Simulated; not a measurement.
# Charge state 0 of V_Ca-I_O in CaO (Fm-3m)

How does the lattice of CaO (Fm-3m) respond to V_Ca-I_O at charge 0, and which states lie at the filling edge? The model is a cell of 54 host atoms with 1 site emptied and I put on another atom's site.

Main program and level: unnamed code; plane-wave PAW DFT, r2SCAN; relaxation and single points of a defect supercell.

### 1. The starting structure

The cell holds 53 atoms: 26 Ca, 26 O and 1 I. Its edges and angles: a = 10.173 Å, b = 10.173 Å, c = 10.173 Å, α = 60.0°, β = 60.0°, γ = 60.0°. It derives from CaO (space group Fm-3m). Nearest the centre at fractional (0.583, 0.583, 0.417): I28 at 1.20 Å, O32 at 2.68 Å, O44 at 2.68 Å, O34 at 2.68 Å, Ca35 at 2.68 Å, O46 at 2.68 Å, Ca47 at 2.68 Å, Ca45 at 2.68 Å.

Coordinates:

```xyz
53
Lattice="0.0000 7.1931 7.1931 7.1931 0.0000 7.1931 7.1931 7.1931 0.0000" Properties=species:S:1:pos:R:3 pbc="T T T"
Ca    0.0000    0.0000    0.0000
O     2.3977    2.3977    2.3977
Ca    2.3977    2.3977    0.0000
O     4.7954    4.7954    2.3977
Ca    4.7954    4.7954    0.0000
O     7.1931    7.1931    2.3977
Ca    2.3977    0.0000    2.3977
O     4.7954    2.3977    4.7954
Ca    4.7954    2.3977    2.3977
O     7.1931    4.7954    4.7954
Ca    7.1931    4.7954    2.3977
O     9.5908    7.1931    4.7954
Ca    4.7954    0.0000    4.7954
O     7.1931    2.3977    7.1931
Ca    7.1931    2.3977    4.7954
O     9.5908    4.7954    7.1931
Ca    9.5908    4.7954    4.7954
O    11.9885    7.1931    7.1931
Ca    0.0000    2.3977    2.3977
O     2.3977    4.7954    4.7954
Ca    2.3977    4.7954    2.3977
O     4.7954    7.1931    4.7954
Ca    4.7954    7.1931    2.3977
O     7.1931    9.5908    4.7954
Ca    2.3977    2.3977    4.7954
O     4.7954    4.7954    7.1931
Ca    4.7954    4.7954    4.7954
I     7.1931    7.1931    7.1931
Ca    7.1931    7.1931    4.7954
O     9.5908    9.5908    7.1931
Ca    4.7954    2.3977    7.1931
O     7.1931    4.7954    9.5908
Ca    7.1931    4.7954    7.1931
O     9.5908    7.1931    9.5908
Ca    9.5908    7.1931    7.1931
O    11.9885    9.5908    9.5908
Ca    0.0000    4.7954    4.7954
O     2.3977    7.1931    7.1931
Ca    2.3977    7.1931    4.7954
O     4.7954    9.5908    7.1931
Ca    4.7954    9.5908    4.7954
O     7.1931   11.9885    7.1931
Ca    2.3977    4.7954    7.1931
O     4.7954    7.1931    9.5908
Ca    4.7954    7.1931    7.1931
O     7.1931    9.5908    9.5908
Ca    7.1931    9.5908    7.1931
O     9.5908   11.9885    9.5908
Ca    4.7954    4.7954    9.5908
O     7.1931    7.1931   11.9885
O     9.5908    9.5908   11.9885
Ca    9.5908    9.5908    9.5908
O    11.9885   11.9885   11.9885
```

Screening for the image-charge correction: ε∞ = 3.85, ε0 = 16.67, computed on the host (DFPT, PBEsol, on the r2SCAN cell), and a cell off the functional's own equilibrium shifts the ionic part.

The cell's shortest repeat is 10.2 Å.

Spin is on, and the cell's moment is fixed at 1 μB.

### 2. Relaxing the atoms, r2SCAN

Each atom starts 0.05 Å or so off its site in a random direction: a symmetric start keeps its symmetry, and would miss off-centre moves and Jahn–Teller distortions. Forces are taken at one point at (¼, ¼, ¼). The electron count is odd, so at least one spin is unpaired; this run locks the moment at 1 μB.

The input, q0_M1.relax/input.yaml:

```yaml
crystal:
  lattice:
    - [0.0, 2.39769239, 2.39769239]
    - [2.39769239, 0.0, 2.39769239]
    - [2.39769239, 2.39769239, 0.0]
  atoms:
    - { symbol: Ca, position: [0.0, 0.0, 0.0] }
    - { symbol: O, position: [0.5, 0.5, 0.5] }
  supercell: [3, 3, 3]
  defects: [{ vacancy: 50 }, { substitution: { at: 27, symbol: I } }]
basis:
  ecutwfc: 500
  xc_grid: 2
hamiltonian:
  xc: r2scan
  pseudopotentials: { kind: paw, paw: { folder: soft_1 } }
kpoints:
  mp_grid: { grid: [1, 1, 1], shift: [0.25, 0.25, 0.25] }
magnetization:
  spin_polarized: true
  initial_magnetization: 1
  spin_locking: { lock_magnetization: hard }
scf:
  occupations: { method: fixed }
  max_iter: 80
output:
  forces: true
  charged_corrections:
    epsilon: 3.85
    static_epsilon: 16.67
    defect_position: [0.583333, 0.583333, 0.416667]
relax:
  f_tol: 0.02
  max_steps: 80
  random_displacement: { amplitude: 0.05, seed: 6998 }
checkpoint:
  write: "../q0_M1.relax.run"
  compress: false
  write_wavefunctions: true
  write_every: 100000
```

Run with:

```console
$ dft run input.yaml --threads 4 --pin off --max-ram 15073MiB --backend cpu --events-out ev --progress --plain --runs-dir out
```

Numbers of over 12 decimals in the logs are rounded to 6 here.

The program printed:

```text
[... repeated set-up lines and file paths are left out, and long positions are rounded to six places ...]
Warning: This run holds its total moment fixed (magnetization.spin_locking.lock_magnetization: hard) and mixes its density by anderson or broyden (scf.mixing.algorithm, typed or taken by auto). [...]
Engine: dft, aarch64-unknown-linux-gnu
Pseudopotentials: kind: paw
Pseudopotential: Ca, paw, valence charge 10, recommended cutoff 500 eV (meta_gga), soft_1/Ca.paw
Pseudopotential: O, paw, valence charge 6, recommended cutoff 500 eV (meta_gga), soft_1/O.paw
Pseudopotential: I, paw, valence charge 17, recommended cutoff 500 eV (meta_gga), soft_1/I.paw
Functional definition: r2SCAN
  parameter k0 = 0.174
  parameter k1 = 0.065
  parameter a1 = 4.9479
  exchange = r2scan_x(k0 = k0, k1 = k1, a1 = a1)
  correlation = r2scan_c
Crystal: 53 atoms, lattice volume = 744.345 Å³
Basis set: ecut = 500 eV, 18883 PW (Γ), exchange–correlation on 150×150×150 points (8 copies of the dense FFT grid, shifted against one another)
Bands: 270, of which v1, the nominal top of the filled ones, is band 217 counted from 1 (216 counted from 0)
Symmetry: 1 space group operations
k-points: 1
Non-local potential: Ca, projectors of the file, l = 0: 3, l = 1: 2, l = 2: 2
Non-local potential: O, projectors of the file, l = 0: 2, l = 1: 2, l = 2: 1
Non-local potential: I, projectors of the file, l = 0: 2, l = 1: 2, l = 2: 2, l = 3: 1
PAW form: soft (Blöchl's): semilocal exchange-correlation on the pseudo side does not see the compensation charge
PAW frozen core: Ca, regenerated for the run's functional (the file was generated under x = pbe(κ = 0.804, μ = 0.219515), c = pbe(β = 0.066725))
PAW frozen core: O, regenerated for the run's functional (the file was generated under x = pbe(κ = 0.804, μ = 0.219515), c = pbe(β = 0.066725))
PAW frozen core: I, regenerated for the run's functional (the file was generated under x = pbe(κ = 0.804, μ = 0.219515), c = pbe(β = 0.066725))
PAW one-centre angular grid: Ca, 302 points (default); XC on 160 Gauss nodes
PAW one-centre angular grid: O, 302 points (default); XC on 160 Gauss nodes
PAW one-centre angular grid: I, 590 points (default); XC on 160 Gauss nodes
Initial density: superposition of atomic densities (chi_scale 0.1, normalization cell, long waves kept (reshape's long-wave potential 0.11 eV rms))
Starting moments: Σ|m| = 1 μB on 53 of 53 sites
Initial wavefunctions: pseudopotential atomic-orbital guess
Functional: x = r2scan, c = r2scan; τ floored in thin density (d = 2e-4 eV/Å³)
SCF iter   1: F=—  HF=-69769.248733 eV  |F-HF|=—  |Δ(HF+E_count)|=         —  Δρ=4.89e-2 (↑4.40e-2 ↓4.89e-2)  dr2=6.77e1  dr2_τ=4.09e-1  dr2_m=3.80e-1  M=1.000 μB ∫|m|=1.083 μB  β_m=1.20  ethr=3.10e-3  ⟨swp⟩=12.0  Hψ=2328  notcnv=0  defer=98
preconditioner: auto → Resta (q_TF=auto, 2.493 Å⁻¹)  ε∞=3.1  [insulator: Δε(μ)=0.218 eV  Ē_g=18.038 eV  n_scr=180 (ndim 8)  ℏωp=26.2 eV  f_vac=0.000  ε∞_Penn≈3.1]
spin=Collinear: Resta preconditioning applied to the charge; magnetization (m = ρ↑ − ρ↓) channel mixes plain (no charge-response kernel on spin).
SCF iter   2: F=—  HF=-69760.769140 eV  |F-HF|=—  |Δ(HF+E_count)|=    8.48e0  Δρ=2.04e-2 (↑1.97e-2 ↓2.04e-2)  dr2=1.46e1  dr2_τ=2.47e-1  dr2_m=7.70e-2  M=1.000 μB ∫|m|=1.172 μB  β_m=1.20  ethr=3.10e-3  ⟨swp⟩=6.0  Hψ=1233  notcnv=0  defer=102  κ⁻¹=1.0e0(r=1)
SCF iter   3: F=—  HF=-69759.785885 eV  |F-HF|=—  |Δ(HF+E_count)|=   9.83e-1  Δρ=1.91e-2 (↑1.24e-2 ↓1.91e-2)  dr2=7.96e0  dr2_τ=8.75e-2  dr2_m=3.45e-1  M=1.000 μB ∫|m|=1.266 μB  β_m=1.20  ethr=3.10e-3  ⟨swp⟩=5.0  Hψ=766  notcnv=0  defer=102  κ⁻¹=1.0e-1(r=2)
SCF iter   4: F=—  HF=-69759.999557 eV  |F-HF|=—  |Δ(HF+E_count)|=   2.14e-1  Δρ=1.43e-2 (↑9.84e-3 ↓1.43e-2)  dr2=4.28e0  dr2_τ=6.28e-2  dr2_m=2.44e-1  M=1.000 μB ∫|m|=1.219 μB  β_m=1.20  ethr=1.84e-3  ⟨swp⟩=3.0  Hψ=648  notcnv=0  defer=102  κ⁻¹=9.1e-2(r=3)
SCF iter   5: F=—  HF=-69760.331820 eV  |F-HF|=—  |Δ(HF+E_count)|=   3.32e-1  Δρ=1.58e-2 (↑7.20e-3 ↓1.58e-2)  dr2=3.33e0  dr2_τ=6.75e-2  dr2_m=4.08e-1  M=1.000 μB ∫|m|=1.246 μB  β_m=1.20  ethr=9.88e-4  ⟨swp⟩=4.5  Hψ=791  notcnv=0  defer=102  κ⁻¹=5.0e-2(r=4)
SCF iter   6: F=—  HF=-69760.627276 eV  |F-HF|=—  |Δ(HF+E_count)|=   2.95e-1  Δρ=1.24e-2 (↑4.09e-3 ↓1.24e-2)  dr2=1.83e0  dr2_τ=3.15e-2  dr2_m=2.36e-1  M=1.000 μB ∫|m|=1.237 μB  β_m=1.20  ethr=7.68e-4  ⟨swp⟩=4.0  Hψ=633  notcnv=0  defer=102  κ⁻¹=7.2e-3(r=5)
SCF iter   7: F=—  HF=-69760.709720 eV  |F-HF|=—  |Δ(HF+E_count)|=   8.24e-2  Δρ=1.22e-2 (↑2.75e-3 ↓1.22e-2)  dr2=1.71e0  dr2_τ=2.91e-2  dr2_m=2.44e-1  M=1.000 μB ∫|m|=1.264 μB  β_m=1.20  ethr=4.22e-4  ⟨swp⟩=3.0  Hψ=778  notcnv=0  defer=102  κ⁻¹=2.8e-3(r=6)
SCF iter   8: F=—  HF=-69760.674499 eV  |F-HF|=—  |Δ(HF+E_count)|=   3.52e-2  Δρ=9.22e-3 (↑2.44e-3 ↓9.22e-3)  dr2=9.73e-1  dr2_τ=1.59e-2  dr2_m=1.37e-1  M=1.000 μB ∫|m|=1.241 μB  β_m=1.20  ethr=3.94e-4  ⟨swp⟩=2.0  Hψ=456  notcnv=0  defer=103  κ⁻¹=2.2e-3(r=7)
SCF iter   9: F=—  HF=-69760.737762 eV  |F-HF|=—  |Δ(HF+E_count)|=   6.33e-2  Δρ=1.47e-2 (↑1.87e-3 ↓1.47e-2)  dr2=2.34e0  dr2_τ=3.87e-2  dr2_m=3.66e-1  M=1.000 μB ∫|m|=1.275 μB  β_m=1.20  ethr=2.25e-4  ⟨swp⟩=2.5  Hψ=542  notcnv=0  defer=103  κ⁻¹=1.8e-3(r=8)
SCF iter  10: F=—  HF=-69760.708085 eV  |F-HF|=—  |Δ(HF+E_count)|=   2.97e-2  Δρ=1.21e-2 (↑1.32e-3 ↓1.21e-2)  dr2=1.63e0  dr2_τ=2.49e-2  dr2_m=2.49e-1  M=1.000 μB ∫|m|=1.248 μB  β_m=1.20  ethr=2.25e-4  ⟨swp⟩=2.0  Hψ=549  notcnv=0  defer=102  κ⁻¹=1.1e-3(r=8)
SCF iter  11: F=—  HF=-69760.704323 eV  |F-HF|=—  |Δ(HF+E_count)|=   3.76e-3  Δρ=7.11e-3 (↑8.91e-4 ↓7.11e-3)  dr2=5.56e-1  dr2_τ=8.52e-3  dr2_m=8.35e-2  M=1.000 μB ∫|m|=1.226 μB  β_m=1.20  ethr=2.25e-4  ⟨swp⟩=2.5  Hψ=532  notcnv=0  defer=103  κ⁻¹=7.7e-4(r=8)
SCF iter  12: F=—  HF=-69760.696488 eV  |F-HF|=—  |Δ(HF+E_count)|=   7.84e-3  Δρ=6.10e-3 (↑6.22e-4 ↓6.10e-3)  dr2=4.06e-1  dr2_τ=6.14e-3  dr2_m=6.29e-2  M=1.000 μB ∫|m|=1.220 μB  β_m=1.20  ethr=1.28e-4  ⟨swp⟩=2.0  Hψ=455  notcnv=0  defer=103  κ⁻¹=7.5e-4(r=8)
SCF iter  13: F=—  HF=-69760.699171 eV  |F-HF|=—  |Δ(HF+E_count)|=   2.68e-3  Δρ=5.55e-3 (↑3.81e-4 ↓5.55e-3)  dr2=3.38e-1  dr2_τ=5.01e-3  dr2_m=5.18e-2  M=1.000 μB ∫|m|=1.213 μB  β_m=1.20  ethr=9.38e-5  ⟨swp⟩=2.0  Hψ=454  notcnv=0  defer=103  κ⁻¹=6.1e-4(r=8)
SCF iter  14: F=—  HF=-69760.692831 eV  |F-HF|=—  |Δ(HF+E_count)|=   6.34e-3  Δρ=2.93e-3 (↑2.66e-4 ↓2.93e-3)  dr2=9.44e-2  dr2_τ=1.33e-3  dr2_m=1.43e-2  M=1.000 μB ∫|m|=1.201 μB  β_m=1.20  ethr=7.81e-5  ⟨swp⟩=2.0  Hψ=460  notcnv=0  defer=103  κ⁻¹=2.7e-4(r=8)
[...]
relax step  15: F+E_penalty+E_count = -69769.65629309 eV  Δ(F+E_penalty+E_count) = -1.001e-2 eV  max|allowed force component| = 3.879e-2 eV/Å  Δτ_max = 0.0287 Å  (11 SCF iters, accepted)
SCF iter   1: F=—  HF=-69769.654048 eV  |F-HF|=—  |Δ(HF+E_count)|=         —  Δρ=3.69e-4 (↑1.90e-4 ↓3.69e-4)  dr2=1.11e-3  dr2_τ=3.61e-3  dr2_m=2.15e-4  M=1.000 μB ∫|m|=1.190 μB  β_m=1.20  ethr=3.24e-6  ⟨swp⟩=6.0  Hψ=988  notcnv=0  defer=103
SCF iter   2: F=—  HF=-69769.655731 eV  |F-HF|=—  |Δ(HF+E_count)|=   1.68e-3  Δρ=1.60e-4 (↑1.54e-4 ↓1.60e-4)  dr2=4.93e-4  dr2_τ=9.82e-6  dr2_m=3.51e-6  M=1.000 μB ∫|m|=1.190 μB  β_m=1.20  ethr=2.56e-7  ⟨swp⟩=2.0  Hψ=1007  notcnv=0  defer=103  κ⁻¹=1.0e0(r=1)
SCF iter   3: F=—  HF=-69769.655705 eV  |F-HF|=—  |Δ(HF+E_count)|=   2.59e-5  Δρ=1.08e-4 (↑1.00e-4 ↓1.08e-4)  dr2=2.12e-4  dr2_τ=3.98e-6  dr2_m=1.26e-6  M=1.000 μB ∫|m|=1.190 μB  β_m=1.20  ethr=1.14e-7  ⟨swp⟩=2.0  Hψ=611  notcnv=0  defer=97  κ⁻¹=2.3e-2(r=2)
SCF iter   4: F=—  HF=-69769.655723 eV  |F-HF|=—  |Δ(HF+E_count)|=   1.73e-5  Δρ=4.67e-5 (↑4.67e-5 ↓3.95e-5)  dr2=3.44e-5  dr2_τ=9.21e-7  dr2_m=1.31e-6  M=1.000 μB ∫|m|=1.190 μB  β_m=1.20  ethr=4.89e-8  ⟨swp⟩=2.0  Hψ=881  notcnv=0  defer=97  κ⁻¹=8.3e-3(r=3)
SCF iter   5: F=—  HF=-69769.657153 eV  |F-HF|=—  |Δ(HF+E_count)|=   1.43e-3  Δρ=2.66e-5 (↑1.90e-5 ↓2.66e-5)  dr2=1.12e-5  dr2_τ=2.18e-7  dr2_m=7.23e-7  M=1.000 μB ∫|m|=1.190 μB  β_m=1.20  ethr=7.94e-9  ⟨swp⟩=2.0  Hψ=771  notcnv=0  defer=100  κ⁻¹=1.0e-3(r=4)
SCF iter   6: F=—  HF=-69769.657154 eV  |F-HF|=—  |Δ(HF+E_count)|=   1.40e-6  Δρ=1.49e-5 (↑1.10e-5 ↓1.49e-5)  dr2=3.51e-6  dr2_τ=7.19e-8  dr2_m=2.00e-7  M=1.000 μB ∫|m|=1.190 μB  β_m=1.20  ethr=2.58e-9  ⟨swp⟩=2.0  Hψ=637  notcnv=0  defer=100  κ⁻¹=4.4e-4(r=5)
SCF iter   7: F=—  HF=-69769.657155 eV  |F-HF|=—  |Δ(HF+E_count)|=   7.03e-7  Δρ=9.06e-6 (↑7.69e-6 ↓9.06e-6)  dr2=1.63e-6  dr2_τ=2.18e-8  dr2_m=4.04e-8  M=1.000 μB ∫|m|=1.190 μB  β_m=1.20  ethr=8.11e-10  ⟨swp⟩=2.0  Hψ=878  notcnv=0  defer=100  κ⁻¹=1.1e-4(r=6)
SCF iter   8: F=—  HF=-69769.657155 eV  |F-HF|=—  |Δ(HF+E_count)|=   3.25e-7  Δρ=4.46e-6 (↑4.24e-6 ↓4.46e-6)  dr2=4.07e-7  dr2_τ=6.54e-9  dr2_m=2.30e-8  M=1.000 μB ∫|m|=1.190 μB  β_m=1.20  ethr=3.76e-10  ⟨swp⟩=2.0  Hψ=881  notcnv=0  defer=100  κ⁻¹=3.2e-5(r=7)
SCF iter   9: F=-69769.657156 eV  HF=-69769.657156 eV  |F-HF|=8.76e-9  |Δ(HF+E_count)|=   1.36e-7  Δρ=1.20e-6 (↑1.09e-6 ↓1.20e-6)  dr2=2.41e-8  dr2_τ=5.83e-10  dr2_m=8.40e-10  M=1.000 μB ∫|m|=1.190 μB  ethr=2.31e-11  ⟨swp⟩=3.0  Hψ=1862  notcnv=0
SCF 16 converged in 9 iterations: F = -69769.657156 eV  dr2 = 2.41e-8
relax step  16: F+E_penalty+E_count = -69769.65715557 eV  Δ(F+E_penalty+E_count) = -8.625e-4 eV  max|allowed force component| = 1.312e-2 eV/Å  Δτ_max = 0.0098 Å  (9 SCF iters, accepted)
NSCF: frozen V_eff on 1 k-points
the band table was solved once a step of the walk had ended and its energy, with any forces and stress, was formed, with the checks that follow a solve (2471 applications of the Hamiltonian). They found nothing against the state; [...]
iter 1 solved again at ethr=5.59e-12 eV; its pass at ethr=3.10e-3 eV (dr2=2.42e-8 eV) is discarded
SCF iter   1: F=—  HF=-69769.657156 eV  |F-HF|=—  |Δ(HF+E_count)|=         —  Δρ=1.20e-6 (↑1.09e-6 ↓1.20e-6)  dr2=2.41e-8  dr2_τ=5.83e-10  dr2_m=8.45e-10  M=1.000 μB ∫|m|=1.190 μB  β_m=1.20  ethr=5.59e-12  ⟨swp⟩=1.0  Hψ=1502  notcnv=0
SCF iter   2: F=-69769.657156 eV  HF=-69769.657156 eV  |F-HF|=7.26e-9  |Δ(HF+E_count)|=   6.98e-9  Δρ=7.87e-7 (↑7.62e-7 ↓7.87e-7)  dr2=1.22e-8  dr2_τ=2.17e-10  dr2_m=6.10e-11  M=1.000 μB ∫|m|=1.190 μB  ethr=5.57e-12  ⟨swp⟩=3.0  Hψ=1144  notcnv=0
SCF 17 converged in 2 iterations: F = -69769.657156 eV  dr2 = 1.22e-8
NSCF: frozen V_eff on 1 k-points
the band table was solved once a step of the walk had ended and its energy, with any forces and stress, was formed, with the checks that follow a solve (1787 applications of the Hamiltonian). They found nothing against the state; [...]
SCF converged after 2 iterations
Stability not checked: this state was not tested for a lower state beside it, because the mixer in use, unlike msr1, does not test its closes by its own steps (another_mixer; see scf.mixing.algorithm and scf.lower_state_search)
Magnetization: 1.0000 μB (217.0000 up, 216.0000 down)
Absolute magnetization: 1.1803 μB (∫|ρ↑−ρ↓|, with the PAW one-centre terms)
Spin contamination: 0.0063 ħ² per cell (⟨S²⟩ above its minimum at these occupations)
Per-site moments (μB) at R_I (Å): [(0.000112086, 0.928212), (0.000666775, 0.981069), (-3.167811579961356e-5, 0.986507), [... 50 left out ...]
Free energy (F): -69769.657156 eV
Harris-Foulkes:  -69769.657156 eV  (|F-HF|=7.26e-9)
Internal energy: -69769.657156 eV  (E = F + TS)
E sigma→0 (E₀):  -69769.657156 eV
Fermi energy:    8.361536 (↑ 8.306122, ↓ 8.361536) eV
--- Per-component energies (eV) ---
  E_band       = -3236.883985
  E_kinetic    = 11269.657844
  E_local      = -25052.084411  (includes V_loc(G=0)·N_el)
  E_nonlocal   = 3791.423944
  E_hartree    = 8572.906877
  E_xc         = -5309.796531
  E_vxc        = -7535.237216  (∫ρ·V_xc dr)
  E_paw        = -31736.456173  (= ΣΔE_a)
  E_vpaw       = -3318.225880  (= ΣTr[D̂ρ^β])
  E_aug_tail   = 0.006299  (compensation charges beyond the density's cutoff)
  E_vtau       = 461.761371  (kinetic-family band-sum trace: ∫τ·v_τ [+ j·A + Jᵃ·Aᵃ] dr)
  E_ewald      = -31298.820322
  E_core_change = -6.494683  (= ΣΔE_core)
  E_smearing   = -0.000000  (= −TS)
  E_closure    = -0.000000  (closes the sum)
  Σ components = -69769.657156   (vs F -69769.657156, Δ=0.00e0)
--- Forces (eV/Å), atoms counted from 1 ---
  atom   1  Ca    -0.00020373    -0.00186560     0.00051543
  atom   2  O      0.00371014    -0.00079961     0.00199875
  [... 25 atoms left out ...]
  atom  28  I      0.00875844     0.01082456    -0.00906325
  [... 3 atoms left out ...]
  atom  32  O     -0.00520143    -0.01070896     0.00486680
  atom  33  Ca     0.00048083     0.00051304     0.00462905
  atom  34  O     -0.01002909     0.01234458    -0.00578028
  atom  35  Ca     0.00188816     0.00155945    -0.00582136
  [... 8 atoms left out ...]
  atom  44  O      0.00666277    -0.00400838    -0.00579637
  atom  45  Ca    -0.00735802     0.00021040    -0.00845602
  atom  46  O      0.00235840     0.00292326     0.00240465
  atom  47  Ca    -0.00145178    -0.00148523     0.00966335
  [... 1 atom left out ...]
  atom  49  Ca     0.00867950    -0.00038787    -0.00054519
  [... 4 atoms left out ...]
  max |Σ_I F_I| component: 3.86e-2 eV/Å
--- Band table (eV) ---
  k-point 0 ↑: bands = ["-37.4544", "-37.4248", "-37.3925", "-37.2439", [... 262 left out ...] "15.8640", "15.8922", "15.9187", "15.9836"]
  k-point 0 ↓: bands = ["-37.3704", "-37.3488", "-37.3189", "-37.2321", [... 262 left out ...] "15.8779", "15.9010", "15.9298", "15.9954"]
--- Relaxed structure (16 steps of the walk, 13 accepted, 0 SCFs on fresh bases) ---
  F+E_penalty+E_count = -69769.65715557 eV   max|allowed force component| = 1.312e-2 eV/Å
  atoms:
    - { symbol: Ca, position: [-0.002751, -0.002107, 0.001460] }
    - { symbol: O, position: [0.166843, 0.161646, 0.168276] }
    [... 25 atoms left out ...]
    - { symbol: I, position: [0.598834, 0.601528, 0.398250] }
    [... 3 atoms left out ...]
    - { symbol: O, position: [0.481313, 0.842229, 0.157847] }
    - { symbol: Ca, position: [0.313237, 0.675953, 0.323061] }
    - { symbol: O, position: [0.480075, 0.860185, 0.517888] }
    - { symbol: Ca, position: [0.317501, 0.681082, 0.681087] }
    [... 8 atoms left out ...]
    - { symbol: O, position: [0.859121, 0.480392, 0.140479] }
    - { symbol: Ca, position: [0.680518, 0.318498, 0.317989] }
    - { symbol: O, position: [0.842107, 0.481707, 0.517229] }
    - { symbol: Ca, position: [0.675721, 0.314797, 0.684854] }
    [... 1 atom left out ...]
    - { symbol: Ca, position: [0.667789, 0.660061, 0.004707] }
    [... 4 atoms left out ...]
```

It took 14 min on 4 threads of Arm Neoverse V1, shared host; peak memory 3.1 GiB.

Relaxation path:

```
step  energy less that of the first step (eV)  largest force component (eV/Å)
   1                                   0.0000                         10.3512
   2                                  -5.0776                          3.5500
   3                                  -7.1047                          2.3209
   4                                  -7.8561                          1.5969
   5                                  -8.2736                          1.0179
   6                                  -8.5591                          1.0507
   7                                  -8.7763                          0.6669
   8                                  -8.8914                          0.1890
   9                                  -8.8713                          0.1724
  10                                  -8.9158                          0.0827
  11                                  -8.9366                          0.0912
  12                                  -8.7655                          0.5201
  13                                  -8.9504                          0.1437
  14                                  -8.9261                          0.1817
  15                                  -8.9604                          0.0388
  16                                  -8.9613                          0.0131
```

Relaxation steps 9, 12, 14 were tried and not accepted.

The atoms that moved most (Å, from the sites as typed, ahead of the random displacement, the mean shift of all atoms taken out):

```
atom      dx      dy      dz  length
 I28   0.003  -0.012   1.441   1.441
 O34   0.326  -0.005   0.050   0.330
 O44  -0.325   0.006   0.044   0.328
Ca33  -0.003  -0.209  -0.078   0.223
Ca47   0.002   0.205  -0.068   0.216
Ca45  -0.213  -0.001  -0.007   0.213
Ca35   0.212  -0.001  -0.010   0.212
 O46  -0.003   0.196  -0.069   0.208
```

The largest force component ends at 0.0131 eV/Å, within the tolerance of 0.02 eV/Å. The energy fell by 8.96 eV, counted from the randomly displaced start.

The atoms nearest to the centre after the run:

```
atom  distance (Å)
 I28         0.243
 O46         2.821
 O32         2.830
Ca35         2.872
Ca45         2.879
Ca47         2.887
Ca33         2.911
 O34         2.993
 O44         2.997
```

(Part 1 of 2 ends here.)

[Logs are printed without paths, hosts, clocks, repeated set-up lines and the standing remarks that a program may print on its own settings, such as how far it seeks lower states.]

[Hosts, paths, dates, database ids (printed as entryN), source tags and the programs' standing remarks are cut or masked in the printed files.]

[A defect's name tells the site on which it was built; relaxed atoms can leave that site.]

[For some hosts the program warned that the k-mesh of the response run may be too coarse for force constants and the static dielectric constant; such warnings are not shown here.]
